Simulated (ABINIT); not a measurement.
## Quasiparticle gap of CsBr (Pm-3m) in ABINIT

How does a plane-wave GW calculation on CsBr (Pm-3m) run from the first input to the gap?

Calculated with ABINIT 10.8.3; PBE and many-body steps on it, plane waves.

The database entry behind the starting cell differs from later determinations by our own check (0.1 to 0.3 % short, probably kX units), so it need not match the best structure at ambient conditions.

## 1. Set-up

It takes space group Pm-3m (No. 221, cubic). The conventional cell has a = 4.286 Å, b = 4.286 Å, c = 4.286 Å, α = 90.00°, β = 90.00°, γ = 90.00°. Nearest to Cs lie 8 Br at 3.71 Å. Nearest to Br lie 8 Cs at 3.71 Å. Farther neighbours and most contacts between anions are not listed.

The cell and positions come from the Crystallography Open Database and are kept as given unless a step says otherwise.

## 2. Ground state

This step: ABINIT 10.8.3; DFT, PBE with spin-orbit coupling, plane waves, norm-conserving pseudopotentials.

The ground-state density comes first.

Input file run.abi:

```
acell 3*1.0 Angstrom
rprim 
  4.286000000000 0.000000000000 0.000000000000
  0.000000000000 4.286000000000 0.000000000000
  0.000000000000 0.000000000000 4.286000000000
ntypat 2
znucl 55 35
natom 2
typat 1 2
xred 
  0.000000000000 0.000000000000 0.000000000000
  0.500000000000 0.500000000000 0.500000000000
pp_dirpath "pseudos"
pseudos "Cs.upf, Br.upf"
ecut 19
nspinor 2
ngkpt 4 4 4
nshiftk 1
shiftk 0 0 0
kptopt 1
chksymbreak 0
nband 26
occopt 1
tolvrs 1e-10
nstep 60
prtwf 0
optforces 0
optstress 0
indata_prefix "in"
outdata_prefix "out"
tmpdata_prefix "tmp"
```

On the command line:

```sh
OMP_NUM_THREADS=1 mpirun -n 4 abinit run.abi > log
```

Numbers of over 12 decimals in the logs are rounded to 6 here.

The log of the run:

```text
.Version 10.8.3 of ABINIT. v10.8.2 released Aug 2026.

 Symmetries : space group Pm -3 m (#221); Bravais cP (primitive cubic)
================================================================================
 Values of the parameters that define the memory need of the present run
     intxc =       0    ionmov =       0      iscf =       7    lmnmax =      24
     lnmax =      24     mgfft =      32  mpssoang =       7    mqgrid =    3001
     natom =       2  nloc_mem =       1    nspden =       1   nspinor =       2
    nsppol =       1      nsym =      48    n1xccc =    2501    ntypat =       2
    occopt =       1   xclevel =       2
-    mband =          26        mffmem =           1         mkmem =           3
       mpw =        2176          nfft =       32768          nkpt =          10
================================================================================
  Rough estimation (10% accuracy) of disk space for files :
================================================================================

--------------------------------------------------------------------------------
------------- Echo of variables that govern the present computation ------------
--------------------------------------------------------------------------------
 -outvars: echo values of preprocessed input variables --------
            acell      1.8897261259E+00  1.8897261259E+00  1.8897261259E+00 Bohr

      chksymbreak           0
             ecut      1.90000000E+01 Hartree
-          fftalg         312

              ixc     -101130
              kpt      0.00000000E+00  0.00000000E+00  0.00000000E+00
                       2.50000000E-01  0.00000000E+00  0.00000000E+00
                       5.00000000E-01  0.00000000E+00  0.00000000E+00
                       2.50000000E-01  2.50000000E-01  0.00000000E+00
                       5.00000000E-01  2.50000000E-01  0.00000000E+00
                       5.00000000E-01  5.00000000E-01  0.00000000E+00
                       2.50000000E-01  2.50000000E-01  2.50000000E-01
                       5.00000000E-01  2.50000000E-01  2.50000000E-01
                       5.00000000E-01  5.00000000E-01  2.50000000E-01
                       5.00000000E-01  5.00000000E-01  5.00000000E-01
         kptrlatt        4    0    0      0    4    0      0    0    4
          kptrlen      3.23974647E+01
P           mkmem           3
            natom           2
            nband          26
            ngfft          32      32      32
             nkpt          10
          nspinor           2
            nstep          60
             nsym          48
           ntypat           2
              occ      1.000000  1.000000  1.000000  1.000000  1.000000  1.000000
                       1.000000  1.000000  1.000000  1.000000  1.000000  1.000000
                       1.000000  1.000000  1.000000  1.000000  0.000000  0.000000
                       0.000000  0.000000  0.000000  0.000000  0.000000  0.000000
                       0.000000  0.000000
        optforces           0
        optstress           0
            prtwf           0
            rprim      4.2860000000E+00  0.0000000000E+00  0.0000000000E+00
                       0.0000000000E+00  4.2860000000E+00  0.0000000000E+00
[...]
spgroup         221

           tolvrs      1.00000000E-10

             xred      0.0000000000E+00  0.0000000000E+00  0.0000000000E+00
[...]
znucl       55.00000   35.00000

================================================================================

 chkinp: Checking input parameters for consistency.

================================================================================
== DATASET  1 ==================================================================
-   mpi_nproc: 4, omp_nthreads: 1 (-1 if OMP is not activated)

--- !DatasetInfo
iteration_state: {dtset: 1, }
dimensions: {natom: 2, nkpt: 10, mband: 26, nsppol: 1, nspinor: 2, nspden: 1, mpw: 2176, }
cutoff_energies: {ecut:  19.0, pawecutdg:  -1.0, }
electrons: {nelect:   1.60000000E+01, charge:   0.00000000E+00, occopt:   1.00000000E+00, tsmear:   1.00000000E-02, }

 Real(R)+Recip(G) space primitive vectors, cartesian coordinates (Bohr,Bohr^-1):
 R(1)=  8.0993662  0.0000000  0.0000000  G(1)=  0.1234665  0.0000000  0.0000000
 R(2)=  0.0000000  8.0993662  0.0000000  G(2)=  0.0000000  0.1234665  0.0000000
 R(3)=  0.0000000  0.0000000  8.0993662  G(3)=  0.0000000  0.0000000  0.1234665
 Unit cell volume ucvol=  5.3131625E+02 bohr^3
 Angles (23,13,12)=  9.00000000E+01  9.00000000E+01  9.00000000E+01 degrees

 getcut: wavevector=  0.0000  0.0000  0.0000  ngfft=  32  32  32
         ecut(hartree)=     19.000   => boxcut(ratio)=   2.01352

--- Pseudopotential description ------------------------------------------------
- Cs Generated using ONCVPSP code by D. R. Hamann
- 55.00000   9.00000  180418                  znucl, zion, pspdat
12 -101130 3 -1 2414                          pspcod,pspxc,lmax,lloc,mmax
     nproj     2     4     4     2
     spin-orbit psp
        nprojso     4     4     4
  pspatm : epsatm=   22.81320947
         --- l  ekb(1:nproj) -->
[...]
1    6.245935    0.791463    0.024011    0.000130
             2    3.752012    0.910315    0.004014    0.000066
[...]
spin-orbit 1   -0.603740    0.408837    0.110243   -0.002269
  spin-orbit 2    0.149627   -0.067521    0.022360   -0.001784
  spin-orbit 3    0.009363    0.004775   -0.000201   -0.000044
 pspatm: atomic psp has been read  and splines computed

- Br Generated using ONCVPSP code by D. R. Hamann
- 35.00000   7.00000  180423                  znucl, zion, pspdat
12 -101130 2 -1 1110                          pspcod,pspxc,lmax,lloc,mmax
     nproj     2     3     3     0
     spin-orbit psp
        nprojso     4     4     0
  pspatm : epsatm=   11.65225461
         --- l  ekb(1:nproj) -->
             0    0.878030    8.455347
             1    5.296960    0.884184    0.010490
             2    2.601663    0.386433    0.000588
  spin-orbit 1    0.408712   -0.253934    0.061012   -0.000372
  spin-orbit 2    0.108928   -0.011508    0.005488   -0.000068
 pspatm: atomic psp has been read  and splines computed

   5.51447425E+02                                ecore*ucvol(ha*bohr**3)
--------------------------------------------------------------------------------

_setup2: Arith. and geom. avg. npw (full set) are    2099.922    2099.881

================================================================================

--- !BeginCycle
iteration_state: {dtset: 1, }
solver: {iscf: 7, nstep: 60, nline: 4, wfoptalg: 0, }
tolerances: {tolvrs: 1.00E-10, }

     iter   Etot(hartree)      deltaE(h)  residm     vres2
 ETOT  1  -39.235813264742    -3.924E+01 2.800E-02 4.923E+01
 ETOT  2  -39.255783939562    -1.997E-02 9.992E-03 1.102E+00
 ETOT  3  -39.256004712521    -2.208E-04 1.250E-03 2.631E-01
 ETOT  4  -39.256043172481    -3.846E-05 3.917E-04 4.936E-03
 ETOT  5  -39.256043764529    -5.920E-07 3.742E-04 1.196E-04
 ETOT  6  -39.256043781397    -1.687E-08 2.501E-04 5.714E-06
 ETOT  7  -39.256043782053    -6.563E-10 3.532E-04 1.194E-07
 ETOT  8  -39.256043782084    -3.082E-11 2.123E-04 1.821E-09
 ETOT  9  -39.256043782085    -1.286E-12 2.497E-04 5.788E-11

 At SCF step    9       vres2   =  5.79E-11 < tolvrs=  1.00E-10 =>converged.

--- !ResultsGS
iteration_state: {dtset: 1, }
comment   : Summary of ground state results
lattice_vectors:
- [  8.0993662,   0.0000000,   0.0000000, ]
- [  0.0000000,   8.0993662,   0.0000000, ]
- [  0.0000000,   0.0000000,   8.0993662, ]
lattice_lengths: [   8.09937,    8.09937,    8.09937, ]
lattice_angles: [ 90.000,  90.000,  90.000, ] # degrees, (23, 13, 12)
lattice_volume:   5.3131625E+02
convergence: {deltae: -1.286E-12, res2:  5.788E-11, residm:  2.497E-04, diffor:  0.000E+00, }
etotal    :  -3.92560438E+01
entropy   :   0.00000000E+00
fermie    :   5.70226678E-02
cartesian_stress_tensor: null
pressure_GPa: null
xred      :
- [  0.0000E+00,   0.0000E+00,   0.0000E+00, Cs]
- [  5.0000E-01,   5.0000E-01,   5.0000E-01, Br]
cartesian_forces: null
force_length_stats: {min: null, max: null, mean: null, }

 Integrated electronic density in atomic spheres:
 ------------------------------------------------
 Atom  Sphere_radius  Integrated_density
    1        2.00000          4.53615299
    2        2.00000          4.27370256
================================================================================

 ----iterations are completed or convergence reached----

 Mean square residual over all n,k,spin=   19.223E-07; max=  24.966E-05
 reduced coordinates (array xred) for    2 atoms
       0.000000000000      0.000000000000      0.000000000000
       0.500000000000      0.500000000000      0.500000000000
 rms dE/dt=  0.0000E+00; max dE/dt=  0.0000E+00; dE/dt below (all hartree)
    1       0.000000000000      0.000000000000      0.000000000000
    2       0.000000000000      0.000000000000      0.000000000000

 cartesian coordinates (angstrom) at end:
    1      0.000000     0.000000     0.000000
    2      2.143000     2.143000     2.143000
 length scales=  1.889726125908  1.889726125908  1.889726125908 bohr
              =  1.000000000000  1.000000000000  1.000000000000 angstroms
 prteigrs : about to open file out_EIG
 Fermi (or HOMO) energy (hartree) =   0.05702   Average Vxc (hartree)=  -0.30068
 Eigenvalues (hartree) for nkpt=  10  k points:
 kpt#   1, nband= 26, wtk=  0.01563, kpt=  0.0000  0.0000  0.0000 (reduced coord)
  -0.67485   -0.67485   -0.40402   -0.40402   -0.22502   -0.22502   -0.16456   -0.16456
  -0.16456   -0.16456    0.03663    0.03663    0.05702    0.05702    0.05702    0.05702
   0.21675    0.21675    0.23136    0.23136    0.23136    0.23136    0.38548    0.38548
   0.38565    0.38706
 prteigrs : prtvol=0 or 1, do not print more k-points.

--- !EnergyTerms
iteration_state     : {dtset: 1, }
comment             : Components of total free energy in Hartree
kinetic             :  9.59540347090224E+00
hartree             :  4.41353871362734E+00
xc                  : -1.21343881357937E+01
Ewald energy        : -2.90079862032438E+01
psp_core            :  1.03788924388030E+00
local_psp           : -1.86017925037633E+01
non_local_psp       :  5.44129163230576E+00
total_energy        : -3.92560437820852E+01
total_energy_eV     : -1.06821136984346E+03
band_energy         : -3.11693188493156E+00

== END DATASET(S) ==============================================================
================================================================================

 -outvars: echo values of variables after computation  --------
           etotal     -3.9256043782E+01
            nband          26
             nkpt          10
          spgroup         221
 [... the other variables as echoed above ...]

 Calculation completed.
```

Elapsed: 14 s, on 4 MPI ranks of Arm Neoverse V2, shared host; peak memory 0.28 GiB; 55 s of CPU time.

This step gave:

* total energy: -1068.2114 eV
* gap: 4.346 eV
* k of the valence top: 0, 0, 0
* k of the conduction bottom: 0, 0, 0
* least direct gap: 4.346 eV

The gap is direct, at Γ.

## 3. Bands along the symmetry lines

Levels along a band path, at the cheap level, show where the edges lie and whether the meshes to come will hold them.

Input file run.abi:

```
acell 3*1.0 Angstrom
rprim 
  4.286000000000 0.000000000000 0.000000000000
  0.000000000000 4.286000000000 0.000000000000
  0.000000000000 0.000000000000 4.286000000000
ntypat 2
znucl 55 35
natom 2
typat 1 2
xred 
  0.000000000000 0.000000000000 0.000000000000
  0.500000000000 0.500000000000 0.500000000000
pp_dirpath "pseudos"
pseudos "Cs.upf, Br.upf"
ecut 19
nspinor 2
iscf -2
irdden 1
kptopt 0
nkpt 26
kpt 
  0.00000000 0.00000000 0.00000000
  0.00000000 0.12500000 0.00000000
  0.00000000 0.25000000 0.00000000
  0.00000000 0.37500000 0.00000000
  0.00000000 0.50000000 0.00000000
  0.12500000 0.50000000 0.00000000
  0.25000000 0.50000000 0.00000000
  0.37500000 0.50000000 0.00000000
  0.50000000 0.50000000 0.00000000
  0.37500000 0.37500000 0.00000000
  0.25000000 0.25000000 0.00000000
  0.12500000 0.12500000 0.00000000
  0.00000000 0.00000000 0.00000000
  0.12500000 0.12500000 0.12500000
  0.25000000 0.25000000 0.25000000
  0.37500000 0.37500000 0.37500000
  0.50000000 0.50000000 0.50000000
  0.37500000 0.50000000 0.37500000
  0.25000000 0.50000000 0.25000000
  0.12500000 0.50000000 0.12500000
  0.00000000 0.50000000 0.00000000
  0.50000000 0.50000000 0.50000000
  0.50000000 0.50000000 0.37500000
  0.50000000 0.50000000 0.25000000
  0.50000000 0.50000000 0.12500000
  0.50000000 0.50000000 0.00000000
istwfk *1
nband 32
nbdbuf 6
tolwfr 1e-08
nstep 40
prtwf 0
prtvol 0
indata_prefix "in"
outdata_prefix "out"
tmpdata_prefix "tmp"
```

The log of the run:

```text
.Version 10.8.3 of ABINIT. v10.8.2 released Aug 2026.

 Symmetries : space group Pm -3 m (#221); Bravais cP (primitive cubic)
[... echo of the input left out ...]
== DATASET  1 ==================================================================
-   mpi_nproc: 4, omp_nthreads: 1 (-1 if OMP is not activated)

--- !DatasetInfo
iteration_state: {dtset: 1, }
dimensions: {natom: 2, nkpt: 26, mband: 32, nsppol: 1, nspinor: 2, nspden: 1, mpw: 2176, }
cutoff_energies: {ecut:  19.0, pawecutdg:  -1.0, }
electrons: {nelect:   1.60000000E+01, charge:   0.00000000E+00, occopt:   1.00000000E+00, tsmear:   1.00000000E-02, }

 Real(R)+Recip(G) space primitive vectors, cartesian coordinates (Bohr,Bohr^-1):
 R(1)=  8.0993662  0.0000000  0.0000000  G(1)=  0.1234665  0.0000000  0.0000000
 R(2)=  0.0000000  8.0993662  0.0000000  G(2)=  0.0000000  0.1234665  0.0000000
 R(3)=  0.0000000  0.0000000  8.0993662  G(3)=  0.0000000  0.0000000  0.1234665
 Unit cell volume ucvol=  5.3131625E+02 bohr^3
 Angles (23,13,12)=  9.00000000E+01  9.00000000E+01  9.00000000E+01 degrees

 getcut: wavevector=  0.0000  0.0000  0.0000  ngfft=  32  32  32
         ecut(hartree)=     19.000   => boxcut(ratio)=   2.01352

--- Pseudopotential description ------------------------------------------------
- Cs Generated using ONCVPSP code by D. R. Hamann
- 55.00000   9.00000  180418                  znucl, zion, pspdat
12 -101130 3 -1 2414                          pspcod,pspxc,lmax,lloc,mmax
     nproj     2     4     4     2
     spin-orbit psp
        nprojso     4     4     4
  pspatm : epsatm=   22.81320947
         --- l  ekb(1:nproj) -->
             0    0.755064    6.175688
             1    6.245935    0.791463    0.024011    0.000130
             2    3.752012    0.910315    0.004014    0.000066
             3   -9.261955   -2.551545
  spin-orbit 1   -0.603740    0.408837    0.110243   -0.002269
  spin-orbit 2    0.149627   -0.067521    0.022360   -0.001784
  spin-orbit 3    0.009363    0.004775   -0.000201   -0.000044
 pspatm: atomic psp has been read  and splines computed

- Br Generated using ONCVPSP code by D. R. Hamann
- 35.00000   7.00000  180423                  znucl, zion, pspdat
12 -101130 2 -1 1110                          pspcod,pspxc,lmax,lloc,mmax
     nproj     2     3     3     0
     spin-orbit psp
        nprojso     4     4     0
  pspatm : epsatm=   11.65225461
         --- l  ekb(1:nproj) -->
             0    0.878030    8.455347
             1    5.296960    0.884184    0.010490
             2    2.601663    0.386433    0.000588
  spin-orbit 1    0.408712   -0.253934    0.061012   -0.000372
  spin-orbit 2    0.108928   -0.011508    0.005488   -0.000068
 pspatm: atomic psp has been read  and splines computed

--------------------------------------------------------------------------------

================================================================================
[...]
5.0356E-01  5.0362E-01
 Non-SCF case, kpt    3 (  0.00000  0.25000  0.00000), residuals and eigenvalues=
[...]
4.8808E-01  4.9262E-01
[...]
Non-SCF case, kpt   25 (  0.50000  0.50000  0.12500), residuals and eigenvalues=
[...]
4.7488E-01  4.7488E-01
 Non-SCF case, kpt   26 (  0.50000  0.50000  0.00000), residuals and eigenvalues=
[...]
2.5296E-01  2.5296E-01  3.1601E-01  3.1601E-01  3.1726E-01  3.1726E-01
  4.5169E-01  4.5169E-01  4.6069E-01  4.6069E-01  4.6212E-01  4.6212E-01
  4.7263E-01  4.7263E-01

--- !ResultsGS
iteration_state: {dtset: 1, }
comment   : Summary of ground state results
lattice_vectors:
- [  8.0993662,   0.0000000,   0.0000000, ]
- [  0.0000000,   8.0993662,   0.0000000, ]
- [  0.0000000,   0.0000000,   8.0993662, ]
lattice_lengths: [   8.09937,    8.09937,    8.09937, ]
lattice_angles: [ 90.000,  90.000,  90.000, ] # degrees, (23, 13, 12)
lattice_volume:   5.3131625E+02
convergence: {deltae:  0.000E+00, res2:  0.000E+00, residm:  9.974E-09, diffor:  0.000E+00, }
etotal    :  -3.92560438E+01
entropy   :   0.00000000E+00
fermie    :   5.70226678E-02
cartesian_stress_tensor: null
pressure_GPa: null
xred      :
- [  0.0000E+00,   0.0000E+00,   0.0000E+00, Cs]
- [  5.0000E-01,   5.0000E-01,   5.0000E-01, Br]
cartesian_forces: null
force_length_stats: {min: null, max: null, mean: null, }

 Integrated electronic density in atomic spheres:
 ------------------------------------------------
 Atom  Sphere_radius  Integrated_density
    1        2.00000          4.53615299
    2        2.00000          4.27370256
================================================================================

 ----iterations are completed or convergence reached----

 Mean square residual over all n,k,spin=   68.451E-10; max=  99.739E-10
 reduced coordinates (array xred) for    2 atoms
       0.000000000000      0.000000000000      0.000000000000
       0.500000000000      0.500000000000      0.500000000000

 cartesian coordinates (angstrom) at end:
    1      0.000000     0.000000     0.000000
    2      2.143000     2.143000     2.143000
 length scales=  1.889726125908  1.889726125908  1.889726125908 bohr
              =  1.000000000000  1.000000000000  1.000000000000 angstroms
 prteigrs : about to open file out_EIG
 Eigenvalues (hartree) for nkpt=  26  k points:
 kpt#   1, nband= 32, wtk=  1.00000, kpt=  0.0000  0.0000  0.0000 (reduced coord)
[...]
kpt#   2, nband= 32, wtk=  1.00000, kpt=  0.0000  0.1250  0.0000 (reduced coord)
[...]
kpt#   3, nband= 32, wtk=  1.00000, kpt=  0.0000  0.2500  0.0000 (reduced coord)
[...]
kpt#  25, nband= 32, wtk=  1.00000, kpt=  0.5000  0.5000  0.1250 (reduced coord)
[...]
kpt#  26, nband= 32, wtk=  1.00000, kpt=  0.5000  0.5000  0.0000 (reduced coord)
[...]
0.24434    0.24434    0.25296    0.25296    0.31601    0.31601    0.31726    0.31726
   0.45169    0.45169    0.46069    0.46069    0.46212    0.46212    0.47263    0.47263

== END DATASET(S) ==============================================================
================================================================================

 -outvars: echo values of variables after computation  --------
            nband          32
             nkpt          26
          spgroup         221
 [... the other variables as echoed above ...]

 Calculation completed.
```

The job ended after 23 s (4 MPI ranks; peak memory 0.3 GiB; 90 s of CPU time).

This step gave:

- gap: 4.346 eV
- k of the valence top: 0, 0, 0
- k of the conduction bottom: 0, 0, 0
- least direct gap: 4.346 eV

The gap is 4.346 eV, as in the run before at this level.

The electronic bands at the labelled points (eV, zero at the top of the highest filled band; v1 is the highest filled band, c1 the lowest empty one):

```
    point     v4     v3     v2     v1    c1    c2    c3    c4
        Γ   0.00   0.00   0.00   0.00  4.35  4.35  4.74  4.74
  halfway  -0.38  -0.38  -0.12  -0.12  5.13  5.13  5.65  5.65
        X  -0.52  -0.52  -0.24  -0.24  5.76  5.76  7.14  7.14
  halfway  -0.62  -0.62  -0.22  -0.22  5.68  5.68  6.13  6.13
        M  -0.67  -0.67  -0.13  -0.13  5.10  5.10  5.33  5.33
  halfway  -0.54  -0.54  -0.20  -0.20  5.59  5.59  5.96  5.96
        Γ   0.00   0.00   0.00   0.00  4.35  4.35  4.74  4.74
  halfway  -0.62  -0.62  -0.56  -0.56  6.74  6.74  6.81  6.81
        R  -1.24  -1.24  -1.24  -1.24  8.05  8.05  8.21  8.21
  halfway  -0.85  -0.85  -0.46  -0.46  6.39  6.39  6.61  6.61
        X  -0.52  -0.52  -0.24  -0.24  5.76  5.76  7.14  7.14
jump to R  -1.24  -1.24  -1.24  -1.24  8.05  8.05  8.21  8.21
  halfway  -0.96  -0.96  -0.76  -0.76  6.52  6.52  6.70  6.70
        M  -0.67  -0.67  -0.13  -0.13  5.10  5.10  5.33  5.33
```

(Continued in part 2 of 2.)

[Paths, hosts, dates, memory and timing lines, banners, echoed tables and standing remarks are left out of the program output.]

[Logs are printed without paths, hosts, clocks, repeated set-up lines and the standing remarks that a program may print on its own settings, such as how far it seeks lower states.]

[Runs of the session that timed out or met a known fault of the program may be left out.]

[Hosts, paths, dates, database ids (printed as entryN), source tags and the programs' standing remarks are cut or masked in the printed files.]

[G0W0 gaps are taken among the corrected bands and points alone; a level outside them can change the order at an edge.]

[Where the unnamed code stands beside ABINIT at settings called matched, ABINIT's density can come from a denser mesh and the files from another edition; pairs whose starting gaps differed by over 0.03 eV were left out, so agreement reads better than it is.]
